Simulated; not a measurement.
## GaSb: band edges against volume

How do the gap and the masses of GaSb follow its volume? The cell was relaxed beforehand at this level; its volume lies 0.7 % over that of the starting entry.

Method: DFT r2SCAN, spin-orbit coupling, plane waves, PAW; PAW set soft_1.

This is a report of a sequence of runs, with most program output left out.

The database entry behind the starting cell differs from later determinations by our own check (about 0.4 % long), so it need not match the best structure at ambient conditions.

### Step 1. The starting structure

It takes space group F-43m (No. 216, cubic). Conventional cell: a = 6.133 Å, b = 6.133 Å, c = 6.133 Å, α = 90.00°, β = 90.00°, γ = 90.00°. Ga has 4 Sb at 2.66 Å nearest. Sb has 4 Ga at 2.66 Å nearest. Farther neighbours are not listed.

Coordinates:

```cif
data_structure
_symmetry_space_group_name_H-M 'F-43m'
_symmetry_Int_Tables_number 216
_cell_length_a 6.1330
_cell_length_b 6.1330
_cell_length_c 6.1330
_cell_angle_alpha 90.000
_cell_angle_beta 90.000
_cell_angle_gamma 90.000
_cell_volume 230.68
loop_
_atom_site_label
_atom_site_type_symbol
_atom_site_symmetry_multiplicity
_atom_site_Wyckoff_symbol
_atom_site_fract_x
_atom_site_fract_y
_atom_site_fract_z
_atom_site_occupancy
Ga1 Ga 4 a 0.00000 0.00000 0.00000 1
Sb1 Sb 4 c 0.25000 0.25000 0.25000 1
```

### Step 2. Tight relaxation

The runs that follow take small differences, which need a base closer to rest than an ordinary relaxation gives.

The input, input.yaml:

```yaml
crystal:
  lattice:
    - [0.0, 3.0664955273, 3.0664955273]
    - [3.0664955273, 0.0, 3.0664955273]
    - [3.0664955273, 3.0664955273, 0.0]
  atoms:
    - { symbol: Ga, position: [0.0, 0.0, 0.0] }
    - { symbol: Sb, position: [0.75, 0.75, 0.75] }
kpoints:
  mp_grid: { grid: [8, 8, 8] }
hamiltonian:
  xc: r2scan
  pseudopotentials: { kind: paw_fr, paw: { folder: soft_1 } }
scf:
  occupations: { method: gaussian, width: 0.01 }
output:
  forces: true
  stress: true
  eigenvalues: true
magnetization:
  noncollinear: true
  spin_orbit: true
relax:
  adjacent_minimum: "off"
  f_tol: 0.001
  max_steps: 60
  cell: { stress_tol: 0.01 }
```

Command:

```
> dft run input.yaml --threads 4 --pin off --max-ram 9216MiB --backend cpu --events-out ev --progress --plain --runs-dir out
```

It took 34 s on 4 threads of AMD EPYC (Zen 3), shared host; peak memory 0.83 GiB; 2 min of CPU time.

Little changed from the start: no atom moved by 0.005 Å and no cell edge by 0.1 %.

This step gave:

| Quantity | Value |
| --- | --- |
| free energy | -10276.6546 eV |
| pressure | -6.76e-4 GPa |
| energy per atom | -5138.3273 eV |
| volume per atom | 28.84 Å³/atom |
| VBM k | 0, 0, 0 |
| CBM k | 0, 0, 0 |
| gap on the ground-state mesh | 0.2017 eV |
| direct gap on the ground-state mesh | 0.2017 eV |

### Step 3. Cell, V/V0 = 1

A self-consistent run at this geometry gives its density, potential and energy.

The unstrained member of the series.

input.yaml: that of step 2 with these lines changed.

```diff
@@ -14,3 +14,3 @@
 scf:
-  occupations: { method: gaussian, width: 0.01 }
+  occupations: { method: gaussian, width: 0.02 }
 output:
@@ -22,6 +22 @@
   spin_orbit: true
-relax:
-  adjacent_minimum: "off"
-  f_tol: 0.001
-  max_steps: 60
-  cell: { stress_tol: 0.01 }
```

It took 16 s on 4 threads; peak memory 0.81 GiB.

The pressure is 0.00 GPa.

The run ends at a pressure of 0.00 GPa.

### Step 4. Band edges, V/V0 = 1

The curvature is taken from levels at small steps around each extremum, in 13 directions and at two step lengths.

input.yaml, the sections that differ from step 3:

```yaml
scf:
  occupations: { method: gaussian, width: 0.01 }
  n_extra_bands: 16
output:
  eigenvalues: true
  eigenstates:
    kpoints:
      - [0.0, 0.0, 0.0]
      - [0.0, 0.003904383, 0.003904383]
      - [0.003904383, 0.0, 0.003904383]
      - [0.003904383, 0.003904383, 0.0]
      - [0.002760816, 0.002760816, 0.005521632]
      - [-0.002760816, 0.002760816, 0.0]
      - [0.002760816, 0.005521632, 0.002760816]
      - [-0.002760816, 0.0, 0.002760816]
      [... 204 more points cut here ...]
checkpoint:
  read: start.run
  write: ck
  compress: false
  write_wavefunctions: false
  write_every: 100000
# crystal, kpoints, hamiltonian, magnetization: as in step 3
```

Run time: 79 s. Hardware: 4 threads; peak memory 1.1 GiB.

Principal masses from central differences at 0.008 and 0.03 1/Å; none where several bands meet, where no mass tensor could be fitted or where the gap at the point is too small for a parabola. Band extrema:

```tsv
band	point	k1	k2	k3	valleys in the zone	degeneracy	E - E_VBM (eV)	direct gap there (eV)	m1 (m_e)	m2 (m_e)	m3 (m_e)	DOS mass of one valley (m_e)	conductivity mass (m_e)	non-parabolicity (1/eV)
conduction	Γ	0	0	0	1	2	0.2017	0.2017	0.0154	0.0154	0.0154	0.0154	0.0154	4.1
conduction	L	0	0	-0.5	4	2	0.4669	1.699	0.0876	0.0876	1.68	0.235	0.128	0.51
conduction	Γ-X 0.83	0	0.4162	0.4162	6	2	0.8791	3.538	0.198	0.198	1.27	0.368	0.275	-
valence	Γ	0	0	0	1	4	0	0.2017	-	-	-	-	-	-
```

The gap is 0.202 eV.

### Step 5. Cell, V/V0 = 0.98

The volume is imposed; shape and ions relax where symmetry leaves them free.

The cell differs from the one that the last finished run ended in (a 4.337 → 4.308 Å, b 4.337 → 4.308 Å, c 4.337 → 4.308 Å).

input.yaml, the sections that differ from step 4:

```yaml
crystal:
  lattice:
    - [0.0, 3.0459144003, 3.0459144003]
    - [3.0459144003, 0.0, 3.0459144003]
    - [3.0459144003, 3.0459144003, 0.0]
  atoms:
    - { symbol: Ga, position: [0.0, 0.0, 0.0] }
    - { symbol: Sb, position: [0.75, 0.75, 0.75] }
scf:
  occupations: { method: gaussian, width: 0.02 }
output:
  forces: true
  stress: true
  eigenvalues: true
# kpoints, hamiltonian, magnetization: as in step 4
# checkpoint: removed
```

The job ended after 14 s (4 threads; peak memory 0.81 GiB).

The pressure is 1.12 GPa.

The run ends at a pressure of 1.12 GPa.

### Step 6. Band edges, V/V0 = 0.98

input.yaml, the sections that differ from step 5:

```yaml
scf:
  occupations: { method: gaussian, width: 0.01 }
  n_extra_bands: 16
output:
  eigenvalues: true
  eigenstates:
    kpoints:
      - [0.0, 0.0, 0.0]
      - [0.0, 0.003878179, 0.003878179]
      - [0.003878179, 0.0, 0.003878179]
      - [0.003878179, 0.003878179, 0.0]
      - [0.002742286, 0.002742286, 0.005484573]
      - [-0.002742286, 0.002742286, 0.0]
      - [0.002742286, 0.005484573, 0.002742286]
      - [-0.002742286, 0.0, 0.002742286]
      [... 151 more points cut here ...]
checkpoint:
  read: start.run
  write: ck
  compress: false
  write_wavefunctions: false
  write_every: 100000
# crystal, kpoints, hamiltonian, magnetization: as in step 5
```

Elapsed: 62 s, on 4 threads; peak memory 0.93 GiB.

Principal masses from central differences at 0.008 and 0.03 1/Å; none where several bands meet, where no mass tensor could be fitted or where the gap at the point is too small for a parabola. Band extrema:

```tsv
band	point	k1	k2	k3	valleys in the zone	degeneracy	E - E_VBM (eV)	direct gap there (eV)	m1 (m_e)	m2 (m_e)	m3 (m_e)	DOS mass of one valley (m_e)	conductivity mass (m_e)	non-parabolicity (1/eV)
conduction	Γ	0	0	0	1	2	0.3543	0.3543	0.0242	0.0242	0.0242	0.0242	0.0242	2.6
conduction	L	0	0.5	0	4	2	0.513	1.78	0.0889	0.0889	1.69	0.237	0.13	0.5
valence	Γ	0	0	0	1	4	0	0.3543	-	-	-	-	-	-
```

The gap is 0.354 eV, +153 meV against the first member of the series.

### Step 7. Cell, V/V0 = 1.02

The cell differs from the one that the last finished run ended in (a 4.308 → 4.365 Å, b 4.308 → 4.365 Å, c 4.308 → 4.365 Å).

input.yaml, the sections that differ from step 6:

```yaml
crystal:
  lattice:
    - [0.0, 3.0868040365, 3.0868040365]
    - [3.0868040365, 0.0, 3.0868040365]
    - [3.0868040365, 3.0868040365, 0.0]
  atoms:
    - { symbol: Ga, position: [0.0, 0.0, 0.0] }
    - { symbol: Sb, position: [0.75, 0.75, 0.75] }
scf:
  occupations: { method: gaussian, width: 0.02 }
output:
  forces: true
  stress: true
  eigenvalues: true
# kpoints, hamiltonian, magnetization: as in step 6
# checkpoint: removed
```

Run time: 19 s. Hardware: 4 threads; peak memory 0.82 GiB; 57 s of CPU time.

The pressure is -1.00 GPa.

The run ends at a pressure of -1.00 GPa.

### Step 8. Band edges, V/V0 = 1.02

input.yaml, the sections that differ from step 7:

```yaml
scf:
  occupations: { method: gaussian, width: 0.01 }
  n_extra_bands: 16
output:
  eigenvalues: true
  eigenstates:
    kpoints:
      - [0.0, 0.0, 0.0]
      - [0.0, 0.003930241, 0.003930241]
      - [0.003930241, 0.0, 0.003930241]
      - [0.003930241, 0.003930241, 0.0]
      - [0.0027791, 0.0027791, 0.0055582]
      - [-0.0027791, 0.0027791, 0.0]
      - [0.0027791, 0.0055582, 0.0027791]
      - [-0.0027791, 0.0, 0.0027791]
      [... 151 more points cut here ...]
checkpoint:
  read: start.run
  write: ck
  compress: false
  write_wavefunctions: false
  write_every: 100000
# crystal, kpoints, hamiltonian, magnetization: as in step 7
```

Wall time 62 s (4 threads); peak memory 0.94 GiB.

Principal masses from central differences at 0.008 and 0.03 1/Å; none where several bands meet, where no mass tensor could be fitted or where the gap at the point is too small for a parabola. Band extrema:

```tsv
band	point	k1	k2	k3	valleys in the zone	degeneracy	E - E_VBM (eV)	direct gap there (eV)	m1 (m_e)	m2 (m_e)	m3 (m_e)	DOS mass of one valley (m_e)	conductivity mass (m_e)	non-parabolicity (1/eV)
conduction	Γ	0	0	0	1	2	0.0543	0.0543	-	-	-	-	-	-
conduction	L	0	0.5	0	4	2	0.4227	1.622	0.0865	0.0865	1.69	0.233	0.126	0.49
valence	Γ	0	0	0	1	4	0	0.0543	-	-	-	-	-	-
```

The gap is 0.054 eV, -147 meV against the first member of the series.

### Step 9. Cell, V/V0 = 0.96

The cell differs from the one that the last finished run ended in (a 4.365 → 4.278 Å, b 4.365 → 4.278 Å, c 4.365 → 4.278 Å).

input.yaml, the sections that differ from step 8:

```yaml
crystal:
  lattice:
    - [0.0, 3.0250513181, 3.0250513181]
    - [3.0250513181, 0.0, 3.0250513181]
    - [3.0250513181, 3.0250513181, 0.0]
  atoms:
    - { symbol: Ga, position: [0.0, 0.0, 0.0] }
    - { symbol: Sb, position: [0.75, 0.75, 0.75] }
scf:
  occupations: { method: gaussian, width: 0.02 }
output:
  forces: true
  stress: true
  eigenvalues: true
# kpoints, hamiltonian, magnetization: as in step 8
# checkpoint: removed
```

It took 13 s on 4 threads; peak memory 0.81 GiB; 47 s of CPU time.

The pressure is 2.39 GPa.

The run ends at a pressure of 2.39 GPa.

### Step 10. Band edges, V/V0 = 0.96

input.yaml, the sections that differ from step 9:

```yaml
scf:
  occupations: { method: gaussian, width: 0.01 }
  n_extra_bands: 16
output:
  eigenvalues: true
  eigenstates:
    kpoints:
      - [0.0, 0.0, 0.0]
      - [0.0, 0.003851615, 0.003851615]
      - [0.003851615, 0.0, 0.003851615]
      - [0.003851615, 0.003851615, 0.0]
      - [0.002723503, 0.002723503, 0.005447006]
      - [-0.002723503, 0.002723503, 0.0]
      - [0.002723503, 0.005447006, 0.002723503]
      - [-0.002723503, 0.0, 0.002723503]
      [... 151 more points cut here ...]
checkpoint:
  read: start.run
  write: ck
  compress: false
  write_wavefunctions: false
  write_every: 100000
# crystal, kpoints, hamiltonian, magnetization: as in step 9
```

Wall time 55 s (4 threads); peak memory 0.92 GiB.

Principal masses from central differences at 0.008 and 0.03 1/Å; none where several bands meet, where no mass tensor could be fitted or where the gap at the point is too small for a parabola. Band extrema:

```tsv
band	point	k1	k2	k3	valleys in the zone	degeneracy	E - E_VBM (eV)	direct gap there (eV)	m1 (m_e)	m2 (m_e)	m3 (m_e)	DOS mass of one valley (m_e)	conductivity mass (m_e)	non-parabolicity (1/eV)
conduction	Γ	0	0	0	1	2	0.5123	0.5123	0.0329	0.0329	0.0329	0.0329	0.0329	1.9
conduction	L	0	0.5	0	4	2	0.5609	1.864	0.0902	0.0902	1.7	0.24	0.132	0.49
valence	Γ	0	0	0	1	4	0	0.5123	-	-	-	-	-	-
```

The gap is 0.512 eV, +311 meV against the first member of the series.

### Step 11. Cell, V/V0 = 1.04

The cell differs from the one that the last finished run ended in (a 4.278 → 4.394 Å, b 4.278 → 4.394 Å, c 4.278 → 4.394 Å).

input.yaml, the sections that differ from step 10:

```yaml
crystal:
  lattice:
    - [0.0, 3.1068487803, 3.1068487803]
    - [3.1068487803, 0.0, 3.1068487803]
    - [3.1068487803, 3.1068487803, 0.0]
  atoms:
    - { symbol: Ga, position: [0.0, 0.0, 0.0] }
    - { symbol: Sb, position: [0.75, 0.75, 0.75] }
scf:
  occupations: { method: gaussian, width: 0.02 }
output:
  forces: true
  stress: true
  eigenvalues: true
# kpoints, hamiltonian, magnetization: as in step 10
# checkpoint: removed
```

Wall time 17 s (4 threads); peak memory 0.89 GiB; 59 s of CPU time.

The pressure is -1.82 GPa.

The run ends at a pressure of -1.82 GPa.

### Step 12. Cell, V/V0 = 0.94

The cell differs from the one that the last finished run ended in (a 4.394 → 4.248 Å, b 4.394 → 4.248 Å, c 4.394 → 4.248 Å).

input.yaml, the sections that differ from step 11:

```yaml
crystal:
  lattice:
    - [0.0, 3.003896421, 3.003896421]
    - [3.003896421, 0.0, 3.003896421]
    - [3.003896421, 3.003896421, 0.0]
  atoms:
    - { symbol: Ga, position: [0.0, 0.0, 0.0] }
    - { symbol: Sb, position: [0.75, 0.75, 0.75] }
# kpoints, hamiltonian, scf, output, magnetization: as in step 11
```

Wall time 14 s (4 threads); peak memory 0.8 GiB.

The pressure is 3.80 GPa.

The run ends at a pressure of 3.80 GPa.

### Step 13. Band edges, V/V0 = 0.94

input.yaml, the sections that differ from step 12:

```yaml
scf:
  occupations: { method: gaussian, width: 0.01 }
  n_extra_bands: 16
output:
  eigenvalues: true
  eigenstates:
    kpoints:
      - [0.0, 0.0, 0.0]
      - [0.0, 0.00382468, 0.00382468]
      - [0.00382468, 0.0, 0.00382468]
      - [0.00382468, 0.00382468, 0.0]
      - [0.002704457, 0.002704457, 0.005408914]
      - [-0.002704457, 0.002704457, 0.0]
      - [0.002704457, 0.005408914, 0.002704457]
      - [-0.002704457, 0.0, 0.002704457]
      [... 204 more points cut here ...]
checkpoint:
  read: start.run
  write: ck
  compress: false
  write_wavefunctions: false
  write_every: 100000
# crystal, kpoints, hamiltonian, magnetization: as in step 12
```

It took 70 s on 4 threads; peak memory 1 GiB; 4.6 min of CPU time.

Principal masses from central differences at 0.008 and 0.03 1/Å; none where several bands meet, where no mass tensor could be fitted or where the gap at the point is too small for a parabola. Band extrema:

```tsv
band	point	k1	k2	k3	valleys in the zone	degeneracy	E - E_VBM (eV)	direct gap there (eV)	m1 (m_e)	m2 (m_e)	m3 (m_e)	DOS mass of one valley (m_e)	conductivity mass (m_e)	non-parabolicity (1/eV)
conduction	Γ	0	0	0	1	2	0.6758	0.6758	0.0415	0.0415	0.0415	0.0415	0.0415	1.6
conduction	L	0	0.5	0	4	2	0.6108	1.952	0.0915	0.0915	1.71	0.243	0.134	0.48
valence	Γ	0	0	0	1	4	0	0.6758	-	-	-	-	-	-
conduction	Γ-X 0.82	0	0.4079	0.4079	6	2	0.7897	3.653	0.19	0.19	1.11	0.342	0.263	-
```

The gap is 0.611 eV, +409 meV against the first member of the series.

### Step 14. Cell, V/V0 = 1.06

The cell differs from the one that the last finished run ended in (a 4.248 → 4.422 Å, b 4.248 → 4.422 Å, c 4.248 → 4.422 Å).

input.yaml, the sections that differ from step 13:

```yaml
crystal:
  lattice:
    - [0.0, 3.1266381595, 3.1266381595]
    - [3.1266381595, 0.0, 3.1266381595]
    - [3.1266381595, 3.1266381595, 0.0]
  atoms:
    - { symbol: Ga, position: [0.0, 0.0, 0.0] }
    - { symbol: Sb, position: [0.75, 0.75, 0.75] }
scf:
  occupations: { method: gaussian, width: 0.02 }
output:
  forces: true
  stress: true
  eigenvalues: true
# kpoints, hamiltonian, magnetization: as in step 13
# checkpoint: removed
```

Elapsed: 16 s, on 4 threads; peak memory 0.89 GiB; 55 s of CPU time.

The pressure is -2.62 GPa.

The run ends at a pressure of -2.62 GPa.

### Step 15. Cell, V/V0 = 0.91

The cell differs from the one that the last finished run ended in (a 4.422 → 4.202 Å, b 4.422 → 4.202 Å, c 4.422 → 4.202 Å).

input.yaml, the sections that differ from step 14:

```yaml
crystal:
  lattice:
    - [0.0, 2.971593956, 2.971593956]
    - [2.971593956, 0.0, 2.971593956]
    - [2.971593956, 2.971593956, 0.0]
  atoms:
    - { symbol: Ga, position: [0.0, 0.0, 0.0] }
    - { symbol: Sb, position: [0.75, 0.75, 0.75] }
# kpoints, hamiltonian, scf, output, magnetization: as in step 14
```

Elapsed: 12 s, on 4 threads; peak memory 0.79 GiB; 43 s of CPU time.

The pressure is 6.25 GPa.

The run ends at a pressure of 6.25 GPa.

(Continued in part 2 of 2.)

[Launcher and loader lines and one remark on files are left out of these logs.]

[Logs are printed without paths, hosts, clocks, repeated set-up lines and the standing remarks that a program may print on its own settings, such as how far it seeks lower states.]

[Hosts, paths, dates, database ids (printed as entryN), source tags and the programs' standing remarks are cut or masked in the printed files.]
